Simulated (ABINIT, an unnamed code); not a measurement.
# A GW chain in ABINIT: CuCl (R3m), part 3 of 3

Aim: the G0W0 gap of CuCl (R3m) on LDA, step by step.

ABINIT 10.8.3; LDA and many-body steps on it, plane waves. Known limits of the many-body steps: not at the basis limit; d shell near the gap, gap tends to lie low; coarse k mesh.

So far. Step 4 (Empty states on the mesh, 4×4×4 mesh, 109 bands): On this mesh the gap is 0.395 eV. Step 5 (Screening, 4×4×4 mesh, 101 bands, screening to 176.9 eV): Local fields lower ε∞ by 2 %. On a Γ-centred mesh this coarse the value itself is usually too large, while a short band sum pulls it down.

In doubt: a PseudoDojo file used here is known to give poor structures and forces, which bears on pressures, cells, forces and phonons.

## 6. Self-energy, 4×4×4 mesh, 101 bands, screening to 176.9 eV

The self-energy is evaluated for the states that the input lists, and the levels follow from it, in one-shot runs by the linearised quasiparticle equation.

This step: G0W0 on LDA, plane waves, norm-conserving pseudopotentials.

The input, run.abi:

```
acell 3*1.0 Angstrom
rprim 
  1.917158992637 1.106872260478 3.068559507900
  -1.917158992637 1.106872260478 3.068559507900
  -0.000000000000 -2.213744520957 3.068559507900
ntypat 2
znucl 29 17
natom 2
typat 1 2
xred 
  0.987294000000 0.987294000000 0.987294000000
  0.245706000000 0.245706000000 0.245706000000
pp_dirpath "pseudos"
pseudos "Cu.upf, Cl.upf"
ecut 38
ngkpt 4 4 4
nshiftk 1
shiftk 0 0 0
kptopt 1
chksymbreak 0
istwfk *1
occopt 1
irdwfk 1
optdriver 4
nband 101
gwcalctyp 0
ecutsigx 38
symsigma 1
nkptgw 1
kptgw 
  0.0000000000 0.0000000000 0.0000000000
bdgw 
  12 16
ecuteps 6.5
irdscr 1
ppmodel 1
indata_prefix "in"
outdata_prefix "out"
tmpdata_prefix "tmp"
```

The run is started by

```sh
$ OMP_NUM_THREADS=1 mpirun -n 4 abinit run.abi > log
```

Numbers of over 12 decimals in the logs are rounded to 6 here.

Log:

```text
.Version 10.8.3 of ABINIT. v10.8.2 released Aug 2026.

 Symmetries : space group R3 m (#160); Bravais hR (rhombohedral)
[... echo of the input left out ...]
== DATASET  1 ==================================================================
-   mpi_nproc: 4, omp_nthreads: 1 (-1 if OMP is not activated)

--- !DatasetInfo
iteration_state: {dtset: 1, }
dimensions: {natom: 2, nkpt: 13, mband: 101, nsppol: 1, nspinor: 1, nspden: 1, mpw: 2970, }
cutoff_energies: {ecut:  38.0, pawecutdg:  -1.0, }
electrons: {nelect:   2.60000000E+01, charge:   0.00000000E+00, occopt:   1.00000000E+00, tsmear:   1.00000000E-02, }

 SIGMA: Calculation of the GW corrections

 Based on a program developped by R.W. Godby, V. Olevano, G. Onida, and L. Reining.
 Incorporated in ABINIT by V. Olevano, G.-M. Rignanese, and M. Torrent.
.Using double precision arithmetic ; gwpc =  8

[... cell and pseudopotentials left out ...]
--------------------------------------------------------------------------------

 ==== K-mesh for the wavefunctions ====
 Number of points in the irreducible wedge :    13
[... list of points left out ...]
 Together with  6 symmetry operations and time-reversal symmetry
 yields    64 points in the full Brillouin Zone.

 ==== Q-mesh for screening function ====
 Number of points in the irreducible wedge :    13
[... list of points left out ...]
 Together with  6 symmetry operations and time-reversal symmetry
 yields    64 points in the full Brillouin Zone.

 vcoul_init : cutoff-mode = AUXILIARY_FUNCTION
 q-points for optical limit:   1
     1)      0.000010    0.000020    0.000030
 setmesh: FFT mesh size selected  =    40x   40x   40
          total number of points  =        64000

 Number of electrons calculated from density =   26.0000; Expected =   26.0000
 average of density, n =  0.098613
 r_s =    1.3427
 omega_plasma =   30.2917 [eV]

 === KS Band Gaps ===
  >>>> For spin  1
   Minimum direct gap =   0.3953 [eV], located at k-point      :   0.0000  0.0000  0.0000
   Fundamental gap    =   0.3953 [eV], Top of valence bands at :   0.0000  0.0000  0.0000
                                       Bottom of conduction at :   0.0000  0.0000  0.0000
 SIGMA fundamental parameters:
 PLASMON POLE MODEL  1
 number of plane-waves for SigmaX                 2921
 number of plane-waves for SigmaC and W            181
 number of plane-waves for wavefunctions          2921
 number of bands                                   101
 number of independent spin polarizations            1
 number of spinorial components                      1
 number of k-points in IBZ                          13
 number of q-points in IBZ                          13
 number of symmetry operations                       6
 number of k-points in BZ                           64
 number of q-points in BZ                           64
 number of frequencies for dSigma/dE                 9
 frequency step for dSigma/dE [eV]                0.25
 number of omega for Sigma on real axis              0
 max omega for Sigma on real axis  [eV]           0.00
 zcut for avoiding poles [eV]                     0.10

 EPSILON^-1 parameters (SCR file):
 dimension of the eps^-1 matrix on file            181
 dimension of the eps^-1 matrix used               181
 number of plane-waves for wavefunctions          2921
 number of bands                                   101
 number of q-points in IBZ                          13
 number of frequencies                               2
 number of real frequencies                          1
 number of imag frequencies                          1

 matrix elements of self-energy operator (all in [eV])

 Perturbative Calculation

--- !SelfEnergy_ee
iteration_state: {dtset: 1, }
kpoint     : [   0.000,    0.000,    0.000, ]
spin       : 1
KS_gap     :    0.395
QP_gap     :    1.391
Delta_QP_KS:    0.996
data: !SigmaeeData |
     Band     E0 <VxcDFT>   SigX SigC(E0)      Z dSigC/dE  Sig(E)    E-E0       E
       12   4.199 -28.327 -35.313   6.284   0.742  -0.348 -28.848  -0.520   3.678
       13   4.199 -28.327 -35.313   6.284   0.742  -0.348 -28.848  -0.520   3.678
       14   4.594 -11.479  -6.850  -4.040   0.809  -0.236 -11.003   0.476   5.070
       15  10.662 -11.649  -6.002  -4.647   0.819  -0.222 -10.831   0.818  11.480
       16  10.662 -11.649  -6.002  -4.647   0.819  -0.222 -10.831   0.818  11.480

== END DATASET(S) ==============================================================
================================================================================

 -outvars: echo values of variables after computation  --------
           etotal      0.0000000000E+00
            nband         101
             nkpt          13
          spgroup         160
 [... the other variables as echoed above ...]

 Calculation completed.
```

Numbers from this step:

| Quantity | Value |
| --- | --- |
| G0W0 gap on the points computed | 1.392 eV |
| starting gap on the mesh | 0.3953 eV |
| k of the valence top | 0, 0, 0 |
| k of the conduction bottom | 0, 0, 0 |
| Z at the valence top | 0.742 |
| Z at the conduction bottom | 0.809 |
| least direct G0W0 gap on the computed points | 1.392 eV |

The gap on the mesh goes from 0.40 eV to 1.39 eV, a correction of +1.00 eV.

Limits: finite bands, cutoff and mesh; d shell near the gap, gap tends to lie low; coarse k mesh. v1 is the top filled band, c1 the lowest empty one. The levels before and after the correction (eV, zero at the valence-band top of each column):

```csv
,conduction bottom,valence top
Kohn-Sham,0.40,0.00
G0W0,1.39,0.00
```

```csv
,level,energy (eV)
Kohn-Sham,Γ v2-v1,0.000
Kohn-Sham,Γ c1,0.395
Kohn-Sham,Γ c2-c3,6.464
G0W0,Γ v2-v1,0.000
G0W0,Γ c1,1.392
G0W0,Γ c2-c3,7.802
```

## 8. What came out

* LDA gap: 0.40 eV, direct
* G0W0 gap on the mesh: 1.39 eV
* GW settings: 4×4×4 mesh, 101 bands, screening to 176.9 eV, Godby-Needs plasmon pole
* known limits: not at the basis limit; d shell near the gap, gap tends to lie low; coarse k mesh

**Reading.** G0W0 moves the gap on the mesh from 0.40 eV to 1.39 eV (+1.00 eV), with Z of 0.74 and 0.81 at the edges. Local fields lower the RPA ε∞ on this mesh from 24.36 to 23.78; a Γ-centred mesh this coarse tends to raise both, most where the direct gap is narrow, while a short band sum lowers them. Only 1 of the mesh's irreducible points was corrected, so a valley elsewhere could overtake. Bands and cutoff are finite, so the gap is not at the basis limit. The miss can reach some tenths of an eV and take either sign; the mesh is an error of its own. In the G0W0 run levels were corrected at 1 k point alone, so a gap called «on the mesh» is the least over those, and an edge elsewhere would be missed. The 4×4×4 mesh is coarse for this cell, which bears on the long-range parts of exchange and screening. A d shell, filled or nearly so, lies near the gap. One-shot GW converges very slowly in bands there, not always from below, and on a semilocal start the gap tends to come out low; starts rich in exact exchange can overshoot instead.

[Paths, hosts, dates, memory and timing lines, banners, echoed tables and standing remarks are left out of the program output.]

[Logs are printed without paths, hosts, clocks, repeated set-up lines and the standing remarks that a program may print on its own settings, such as how far it seeks lower states.]

[Runs of the session that timed out or met a known fault of the program may be left out.]

[Hosts, paths, dates, database ids (printed as entryN), source tags and the programs' standing remarks are cut or masked in the printed files.]

[G0W0 gaps are taken among the corrected bands and points alone; a level outside them can change the order at an edge.]

[Where the unnamed code stands beside ABINIT at settings called matched, ABINIT's density can come from a denser mesh and the files from another edition; pairs whose starting gaps differed by over 0.03 eV were left out, so agreement reads better than it is.]
